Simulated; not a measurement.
# AlNi (Pm-3m): free strain along [001] against strain, fitted and tested on a withheld row

The database entry behind the starting cell differs from later determinations by our own check (about 0.2 % short), so it need not match the best structure at ambient conditions.

System: AlNi (Pm-3m), 1 Al and 1 Ni in the cell. From the study “AlNi (Pm-3m) under biaxial strain in the (001) plane”.

Method: DFT LDA, scalar-relativistic, plane waves, PAW; PAW set soft_1. Settings shared by all rows: cutoff 420 eV. The runs are without spin polarisation, although the cell has an odd electron count. The PAW files were made for PBE; the program adapts parts of them to the functional of the run, but their partial waves stay those of PBE, an approximation that was not tested in this session. Only the zone centre was solved, so an instability at another wavevector cannot show here.

Stress is positive in compression; energies are extrapolated to zero smearing, and E0 is that at rest; the edges not held and the atoms are relaxed in each cell; all runs use 16×16×16 k points and Methfessel-Paxton smearing of 0.2 eV.

Computed values, one withheld:

```tsv
strain (%)	free strain along [001] (%)
-4	6.40
-3	4.47
-2	2.81
-1	1.30
0	0.00
1	-1.13
2	-2.28
3	?
4	-4.30
```

**Question.** Fit the rows given and predict the free strain along [001] at strain = 3 %.

**Law.** A free edge answers a strain in proportion at first, so a cubic holds the ratio and its change. In symbols, y = c0 + c1 x + c2 x² + c3 x³, both in %, with free strain along [001] in %.

**Fit.** Least squares on 8 rows gives c0 = 0.0099772, c1 = -1.2373, c2 = 0.064878 and c3 = -0.0062772.

```tsv
strain (%)	computed	fit	computed − fit
-4	6.40	6.399	0.001
-3	4.47	4.475	-0.005
-2	2.81	2.794	0.016
-1	1.30	1.318	-0.018
0	0.00	0.010	-0.010
1	-1.13	-1.169	0.039
2	-2.28	-2.255	-0.025
4	-4.30	-4.303	0.003
```

At zero strain the ratio is −c1 = 1.24, which for a (001) plane of a cubic crystal is 2 C12/C11.

**Prediction.** At strain = 3 % the law predicts -3.288 %. The computed value is -3.38 %, 0.092 below the prediction (2.8 % of it). The row lies between fitted rows, so this is an interpolation. The miss is 4.9 times the rms residual of the fit, 0.019.

Wall times in the study that this comes from, which may hold more runs than are used here (LDA, AlNi, 2 atoms, cutoff 420 eV), all on 4 threads of Arm Neoverse V2, shared host:

| run | k-mesh | runs | wall time |
| --- | --- | --- | --- |
| cell relaxation | 8×8×8 | 1 | 1.1 s |
| cell relaxation | 14×14×14 | 1 | 2.4 s |
| cell relaxation | 16×16×16 | 9 | 2.7 to 11 s each |
| DFPT phonons | 16×16×16 | 9 | 7.7 to 21 s each |

[Logs are printed without paths, hosts, clocks, repeated set-up lines and the standing remarks that a program may print on its own settings, such as how far it seeks lower states.]

[Hosts, paths, dates, database ids (printed as entryN), source tags and the programs' standing remarks are cut or masked in the printed files.]
